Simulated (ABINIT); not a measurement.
KBr (Pm-3m), treated twice.

The structure is cubic, space group Pm-3m (No. 221). Conventional cell: a = 4.043 Å, b = 4.043 Å, c = 4.043 Å, α = 90.00°, β = 90.00°, γ = 90.00°. Nearest to K lie 8 Br at 3.50 Å. Nearest to Br lie 8 K at 3.50 Å. Farther neighbours and most contacts between anions are not listed.

```cif
data_structure
_symmetry_space_group_name_H-M 'P 1'
_symmetry_Int_Tables_number 1
_cell_length_a 4.0435
_cell_length_b 4.0435
_cell_length_c 4.0435
_cell_angle_alpha 90.000
_cell_angle_beta 90.000
_cell_angle_gamma 90.000
_cell_volume 66.11
loop_
_atom_site_label
_atom_site_type_symbol
_atom_site_fract_x
_atom_site_fract_y
_atom_site_fract_z
_atom_site_occupancy
K1 K 0.00000 0.00000 0.00000 1
Br2 Br 0.50000 0.50000 0.50000 1
```

The cell and positions are those that the Materials Project relaxed with its own functionals (PBE, PBE+U or r2SCAN), kept fixed. This is not the form that KBr usually takes at ambient conditions.

The first (ABINIT, G0W0 on LDA, norm-conserving files, 2×2×2 mesh, 35 bands, screening to 87.1 eV, Godby-Needs plasmon pole) moved the gap on the mesh from 3.47 eV to 5.69 eV.

**Question.** What gap does the second give (ABINIT, self-consistent COHSEX on LDA, norm-conserving files, 2×2×2 mesh, 35 bands, screening to 87.1 eV, static, carried to self-consistency)?

7.40 eV, that is +1.70 eV from the first. The static self-energy lacks the factor Z, and iterating it weakens the screening, so it overshoots.

The 2×2×2 mesh is coarse for this cell, which bears on the long-range parts of exchange and screening.

In the updated screening the q = 0 part is built from Kohn-Sham bands under a rigid shift, the other q from the quasiparticle levels.

Measured cost of this study's runs, whether or not they are used above (ABINIT, LDA, KBr, 2 atoms, cutoff 32 Ha), all on 4 MPI ranks of Arm Neoverse V1, shared host:

| run | k-mesh | bands | screening cutoff | frequencies | runs | wall time |
| --- | --- | --- | --- | --- | --- | --- |
| SCF | 6×6×6 | – | – | – | 1 | 9.2 s |
| states at fixed density | 2×2×2 | 39 | – | – | 1 | 5.2 s |
| screening | 2×2×2 | 35 | 3.2 Ha | plasmon pole | 1 | 2.8 s |
| G0W0 self-energy | 2×2×2 | 35 | 3.2 Ha | plasmon pole | 1 | 3 s |
| self-consistent COHSEX self-energy, one cycle | 2×2×2 | 35 | 3.2 Ha | – | 4 | 4 to 4.2 s each |
| screening, one cycle | 2×2×2 | 35 | 3.2 Ha | – | 6 | 2.4 to 2.7 s each |

Each time is that of one step. Some steps read the files of earlier runs, which need not all be listed here.

[Paths, hosts, dates, memory and timing lines, banners, echoed tables and standing remarks are left out of the program output.]

[Logs are printed without paths, hosts, clocks, repeated set-up lines and the standing remarks that a program may print on its own settings, such as how far it seeks lower states.]

[Runs of the session that timed out or met a known fault of the program may be left out.]

[Hosts, paths, dates, database ids (printed as entryN), source tags and the programs' standing remarks are cut or masked in the printed files.]

[G0W0 gaps are taken among the corrected bands and points alone; a level outside them can change the order at an edge.]

[Where the unnamed code stands beside ABINIT at settings called matched, ABINIT's density can come from a denser mesh and the files from another edition; pairs whose starting gaps differed by over 0.03 eV were left out, so agreement reads better than it is.]
